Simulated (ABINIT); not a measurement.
# Quasiparticle gap of Diamond (Fd-3m, 2 atoms a cell) in ABINIT

Aim: the G0W0 gap of Diamond (Fd-3m, 2 atoms a cell) on PBE, step by step.

Program: ABINIT 10.8.3. Level of theory: PBE and many-body steps on it, plane waves. Results are calculated unless marked as measured.

**Experimental background.**

- Gap 5.47 eV: experimental band gap used as input; bulk crystal (quoted in “Enhanced Electron Emission Performance and Air‐Surface Stability in ScO‐Terminated Diamond for Thermionic Energy Converters”, 2024, pmc:11600692).

- Gap 5.5 eV: band gap, experimental literature value; bulk crystal (quoted in “Fermi level pinning by defects can explain the large reported carbon 1s binding energy variations in diamond”, 2019, arxiv:1902.02958).

Report form: the programs' logs are mostly left out.

## Step 1: Set-up

Symmetry: Fd-3m, No. 227, cubic system. Conventional cell: a = 3.567 Å, b = 3.567 Å, c = 3.567 Å, α = 90.00°, β = 90.00°, γ = 90.00°. C has 4 C at 1.54 Å nearest.

Coordinates:

```cif
data_structure
_symmetry_space_group_name_H-M 'P 1'
_symmetry_Int_Tables_number 1
_cell_length_a 2.5221
_cell_length_b 2.5221
_cell_length_c 2.5221
_cell_angle_alpha 60.000
_cell_angle_beta 60.000
_cell_angle_gamma 60.000
_cell_volume 11.34
loop_
_atom_site_label
_atom_site_type_symbol
_atom_site_fract_x
_atom_site_fract_y
_atom_site_fract_z
_atom_site_occupancy
C1 C 0.00000 0.00000 0.00000 1
C2 C 0.25000 0.25000 0.25000 1
```

The cell and positions come from the Crystallography Open Database and are kept as given unless a step says otherwise.

## Step 2: Ground state

This step: ABINIT 10.8.3; DFT, PBE, plane waves, norm-conserving pseudopotentials.

The ground-state density comes first.

File run.abi:

```
acell 3*1.0 Angstrom
rprim 
  -0.000000000000 1.783370000000 1.783370000000
  1.783370000000 -0.000000000000 1.783370000000
  1.783370000000 1.783370000000 0.000000000000
ntypat 1
znucl 6
natom 2
typat 1 1
xred 
  0.000000000000 0.000000000000 -0.000000000000
  0.250000000000 0.250000000000 0.250000000000
pp_dirpath "pseudos"
pseudos "C.upf"
ecut 37
ngkpt 10 10 10
nshiftk 1
shiftk 0 0 0
kptopt 1
chksymbreak 0
nband 9
occopt 1
tolvrs 1e-10
nstep 60
prtwf 0
indata_prefix "in"
outdata_prefix "out"
tmpdata_prefix "tmp"
```

Started as:

```console
OMP_NUM_THREADS=1 mpirun -n 8 abinit run.abi > log
```

Elapsed: 2.3 s, on 8 MPI ranks of Arm Neoverse V2, shared host; peak memory 0.07 GiB; 17 s of CPU time.

This step gave:

* total energy: -327.5546 eV
* gap: 4.229 eV
* k of the valence top: 0, 0, 0
* k of the conduction bottom: 0.4, 0.4, 0
* least direct gap: 5.626 eV
* pressure: 1.163 GPa

The gap is indirect, with the least direct gap 1.40 eV higher.

The cutoff was set for levels, not for stress, so the pressure can be off by some GPa.

## Step 3: Bands along the symmetry lines

Levels along a band path, at the cheap level, show where the edges lie and whether the meshes to come will hold them.

File run.abi:

```
acell 3*1.0 Angstrom
rprim 
  -0.000000000000 1.783370000000 1.783370000000
  1.783370000000 -0.000000000000 1.783370000000
  1.783370000000 1.783370000000 0.000000000000
ntypat 1
znucl 6
natom 2
typat 1 1
xred 
  0.000000000000 0.000000000000 -0.000000000000
  0.250000000000 0.250000000000 0.250000000000
pp_dirpath "pseudos"
pseudos "C.upf"
ecut 37
iscf -2
irdden 1
kptopt 0
nkpt 50
kpt 
  0.00000000 0.00000000 0.00000000
  0.06250000 0.00000000 0.06250000
  0.12500000 0.00000000 0.12500000
  0.18750000 0.00000000 0.18750000
  0.25000000 0.00000000 0.25000000
  0.31250000 0.00000000 0.31250000
  0.37500000 0.00000000 0.37500000
  0.43750000 0.00000000 0.43750000
  0.50000000 0.00000000 0.50000000
  0.51562500 0.03125000 0.51562500
  0.53125000 0.06250000 0.53125000
  0.54687500 0.09375000 0.54687500
  0.56250000 0.12500000 0.56250000
  0.57812500 0.15625000 0.57812500
  0.59375000 0.18750000 0.59375000
  0.60937500 0.21875000 0.60937500
  0.62500000 0.25000000 0.62500000
  0.37500000 0.37500000 0.75000000
  0.32812500 0.32812500 0.65625000
  0.28125000 0.28125000 0.56250000
  0.23437500 0.23437500 0.46875000
  0.18750000 0.18750000 0.37500000
  0.14062500 0.14062500 0.28125000
  0.09375000 0.09375000 0.18750000
  0.04687500 0.04687500 0.09375000
  0.00000000 0.00000000 0.00000000
  0.06250000 0.06250000 0.06250000
  0.12500000 0.12500000 0.12500000
  0.18750000 0.18750000 0.18750000
  0.25000000 0.25000000 0.25000000
  0.31250000 0.31250000 0.31250000
  0.37500000 0.37500000 0.37500000
  0.43750000 0.43750000 0.43750000
  0.50000000 0.50000000 0.50000000
  0.50000000 0.46875000 0.53125000
  0.50000000 0.43750000 0.56250000
  0.50000000 0.40625000 0.59375000
  0.50000000 0.37500000 0.62500000
  0.50000000 0.34375000 0.65625000
  0.50000000 0.31250000 0.68750000
  0.50000000 0.28125000 0.71875000
  0.50000000 0.25000000 0.75000000
  0.50000000 0.21875000 0.71875000
  0.50000000 0.18750000 0.68750000
  0.50000000 0.15625000 0.65625000
  0.50000000 0.12500000 0.62500000
  0.50000000 0.09375000 0.59375000
  0.50000000 0.06250000 0.56250000
  0.50000000 0.03125000 0.53125000
  0.50000000 0.00000000 0.50000000
istwfk *1
nband 11
nbdbuf 2
tolwfr 1e-08
nstep 40
prtwf 0
prtvol 0
indata_prefix "in"
outdata_prefix "out"
tmpdata_prefix "tmp"
```

Wall time 2.1 s (8 MPI ranks); peak memory 0.06 GiB.

Numbers from this step:

* gap: 4.190 eV
* k of the valence top: 0, 0, 0
* k of the conduction bottom: 0.375, 0, 0.375
* least direct gap: 5.626 eV

The gap is 4.190 eV, −0.039 eV from the run before at this level.

Electronic bands along the path, in eV, zero at the top of the highest filled band; v1 is the highest filled band, c1 the lowest empty one:

| point | v4 | v3 | v2 | v1 | c1 | c2 | c3 | c4 |
| --- | --- | --- | --- | --- | --- | --- | --- | --- |
| Γ | -21.49 | 0.00 | 0.00 | 0.00 | 5.63 | 5.63 | 5.63 | 13.33 |
| halfway | -19.21 | -4.52 | -4.13 | -4.13 | 4.49 | 10.31 | 11.62 | 11.62 |
| X | -12.78 | -12.78 | -6.32 | -6.32 | 4.83 | 4.83 | 16.82 | 16.82 |
| halfway | -12.69 | -12.52 | -7.58 | -6.07 | 5.06 | 6.73 | 16.13 | 16.47 |
| U | -12.99 | -11.74 | -9.33 | -5.38 | 5.74 | 10.80 | 14.40 | 15.64 |
| jump to K | -12.99 | -11.74 | -9.33 | -5.38 | 5.74 | 10.80 | 14.40 | 15.64 |
| halfway | -18.93 | -6.52 | -5.57 | -1.75 | 8.19 | 8.69 | 10.10 | 13.68 |
| Γ | -21.49 | 0.00 | 0.00 | 0.00 | 5.63 | 5.63 | 5.63 | 13.33 |
| halfway | -19.77 | -6.60 | -1.75 | -1.75 | 7.83 | 7.83 | 8.19 | 14.64 |
| L | -15.71 | -13.39 | -2.81 | -2.81 | 8.52 | 8.52 | 8.90 | 15.71 |
| halfway | -14.70 | -12.38 | -6.32 | -4.70 | 8.36 | 9.50 | 13.08 | 14.89 |
| W | -11.99 | -11.99 | -8.33 | -8.33 | 10.68 | 10.68 | 12.35 | 12.35 |
| halfway | -12.44 | -12.44 | -7.33 | -7.33 | 6.94 | 6.94 | 15.58 | 15.58 |
| X | -12.78 | -12.78 | -6.32 | -6.32 | 4.83 | 4.83 | 16.82 | 16.82 |

## Step 4: Empty states on the mesh, 6×6×6 mesh, 64 bands

The sums over transitions need many empty states on a uniform mesh; this step solves for them.

File run.abi:

```
acell 3*1.0 Angstrom
rprim 
  -0.000000000000 1.783370000000 1.783370000000
  1.783370000000 -0.000000000000 1.783370000000
  1.783370000000 1.783370000000 0.000000000000
ntypat 1
znucl 6
natom 2
typat 1 1
xred 
  0.000000000000 0.000000000000 -0.000000000000
  0.250000000000 0.250000000000 0.250000000000
pp_dirpath "pseudos"
pseudos "C.upf"
ecut 37
ngkpt 6 6 6
nshiftk 1
shiftk 0 0 0
kptopt 1
chksymbreak 0
irdden 1
istwfk *1
nband 64
prtvol 0
optdriver 6
gwr_task "HDIAGO"
paral_kgb 0
occopt 1
indata_prefix "in"
outdata_prefix "out"
tmpdata_prefix "tmp"
```

Run time: 2.6 s. Hardware: 8 MPI ranks; peak memory 0.11 GiB; 20 s of CPU time.

This step gave:

```
gap                                                           : 4.207 eV
k of the valence top                                          : 0, 0, 0
k of the conduction bottom                                    : 0.3333, 0.3333, 0
least direct gap                                              : 5.626 eV
k points computed                                             : 16
lowest point of the top converged band, above the valence top : 121.9261 eV
```

On this mesh the gap is 4.207 eV.

## Step 5: Screening, 6×6×6 mesh, 56 bands, screening to 217.7 eV

The RPA dielectric matrix is built and inverted for each q.

This step: RPA screening on PBE, plane waves, norm-conserving pseudopotentials.

run.abi: that of step 4 with these lines changed.

```diff
@@ -20,10 +20,11 @@
 chksymbreak 0
-irdden 1
 istwfk *1
-nband 64
-prtvol 0
-optdriver 6
-gwr_task "HDIAGO"
-paral_kgb 0
 occopt 1
+irdwfk 1
+optdriver 3
+nband 56
+ecuteps 8
+inclvkb 2
+awtr 1
+symchi 1
 indata_prefix "in"
```

Wall time 4.1 s (8 MPI ranks); peak memory 0.71 GiB.

Numbers from this step:

- ε∞ with local fields, on this mesh, along the program's q direction: 5.755
- the same without local fields: 6.186
- plasma frequency: 31.18 eV
- plane waves in the screening matrix: 65

Local fields lower ε∞ by 7 %. On a Γ-centred mesh this coarse the value itself is usually too large, while a short band sum pulls it down.

## Step 6: Self-energy, 6×6×6 mesh, 56 bands, screening to 217.7 eV

The self-energy is evaluated for the states that the input lists, and the levels follow from it, in one-shot runs by the linearised quasiparticle equation.

This step: G0W0 on PBE, plane waves, norm-conserving pseudopotentials.

run.abi: that of step 5 with these lines changed.

```diff
@@ -23,8 +23,17 @@
 irdwfk 1
-optdriver 3
+optdriver 4
 nband 56
+gwcalctyp 0
+ecutsigx 37
+symsigma 1
+nkptgw 2
+kptgw 
+  0.0000000000 0.0000000000 0.0000000000
+  0.3333333333 0.3333333333 0.0000000000
+bdgw 
+  2 7
+  3 6
 ecuteps 8
-inclvkb 2
-awtr 1
-symchi 1
+irdscr 1
+ppmodel 1
 indata_prefix "in"
```

Wall time 1.9 s (8 MPI ranks); peak memory 0.12 GiB; 14 s of CPU time.

This step gave:

```yaml
g0w0_gap_on_the_points_computed: 5.481 eV
starting_gap_on_the_mesh: 4.207 eV
k_of_the_valence_top: 0, 0, 0
k_of_the_conduction_bottom: 0.3333, 0.3333, 0
z_at_the_valence_top: 0.831
z_at_the_conduction_bottom: 0.841
least_direct_g0w0_gap_on_the_computed_points: 7.357 eV
```

The gap on the mesh goes from 4.21 eV to 5.48 eV, a correction of +1.27 eV. The start differs from the 4.23 eV found before because the two sample other k points.

Limits: finite bands, cutoff and mesh; coarse k mesh. v1 is the top filled band, c1 the lowest empty one. The levels before and after the correction (eV, zero at the valence-band top of each column):

|  | conduction bottom | valence top |
| --- | --- | --- |
| Kohn-Sham | 4.21 | 0.00 |
| G0W0 | 5.48 | 0.00 |

|  | level | energy (eV) |
| --- | --- | --- |
| Kohn-Sham | Γ v3-v1 | 0.000 |
| Kohn-Sham | Γ c1-c3 | 5.626 |
| Kohn-Sham | (0.333 0.333 0) v2-v1 | -5.324 |
| Kohn-Sham | (0.333 0.333 0) c1 | 4.207 |
| Kohn-Sham | (0.333 0.333 0) c2 | 7.817 |
| G0W0 | Γ v3-v1 | 0.000 |
| G0W0 | Γ c1-c3 | 7.357 |
| G0W0 | (0.333 0.333 0) v2-v1 | -5.690 |
| G0W0 | (0.333 0.333 0) c1 | 5.481 |
| G0W0 | (0.333 0.333 0) c2 | 9.061 |

## Step 7: Where the time went

Times are wall times on 8 MPI ranks of Arm Neoverse V2, shared host, good to a factor of about two.

| step | time | share | memory (GiB) |
| --- | --- | --- | --- |
| ground state | 2.3 s | 18 % | 0.07 |
| bands along the symmetry lines | 2.1 s | 16 % | 0.06 |
| empty states on the mesh | 2.6 s | 20 % | 0.11 |
| screening | 4.1 s | 32 % | 0.71 |
| self-energy | 1.9 s | 14 % | 0.12 |

## Step 8: Results

| Quantity | Value |
| --- | --- |
| PBE gap | 4.19 eV, indirect |
| G0W0 gap on the mesh | 5.48 eV |
| GW settings | 6×6×6 mesh, 56 bands, screening to 217.7 eV, Godby-Needs plasmon pole |
| known limits | not at the basis limit; coarse k mesh |

What this shows: G0W0 moves the gap on the mesh from 4.21 eV to 5.48 eV (+1.27 eV), with Z of 0.83 and 0.84 at the edges. Local fields lower the RPA ε∞ on this mesh from 6.19 to 5.76; a Γ-centred mesh this coarse tends to raise both, most where the direct gap is narrow, while a short band sum lowers them. Only 2 of the mesh's irreducible points were corrected, so a valley elsewhere could overtake. The dearest step here is «screening». Against experiment, by G0W0@PBE: the gap of 5.46 eV lies −0.01 eV from the measured 5.47 eV (kind not stated, quoted 2024); the gap of 5.46 eV lies −0.04 eV from the measured 5.5 eV (kind not stated, quoted 2019). The calculation has static nuclei and no excitons; a measured gap holds zero-point and thermal motion, which mostly lowers it. Bands and cutoff are finite, so the gap is not at the basis limit. The miss can reach some tenths of an eV and take either sign; the mesh is an error of its own. In the G0W0 run levels were corrected at 2 k points alone, so a gap called «on the mesh» is the least over those, and an edge elsewhere would be missed. The 6×6×6 mesh is coarse for this cell, which bears on the long-range parts of exchange and screening.

[Paths, hosts, dates, memory and timing lines, banners, echoed tables and standing remarks are left out of the program output.]

[Logs are printed without paths, hosts, clocks, repeated set-up lines and the standing remarks that a program may print on its own settings, such as how far it seeks lower states.]

[Runs of the session that timed out or met a known fault of the program may be left out.]

[Hosts, paths, dates, database ids (printed as entryN), source tags and the programs' standing remarks are cut or masked in the printed files.]

[G0W0 gaps are taken among the corrected bands and points alone; a level outside them can change the order at an edge.]

[Where the unnamed code stands beside ABINIT at settings called matched, ABINIT's density can come from a denser mesh and the files from another edition; pairs whose starting gaps differed by over 0.03 eV were left out, so agreement reads better than it is.]
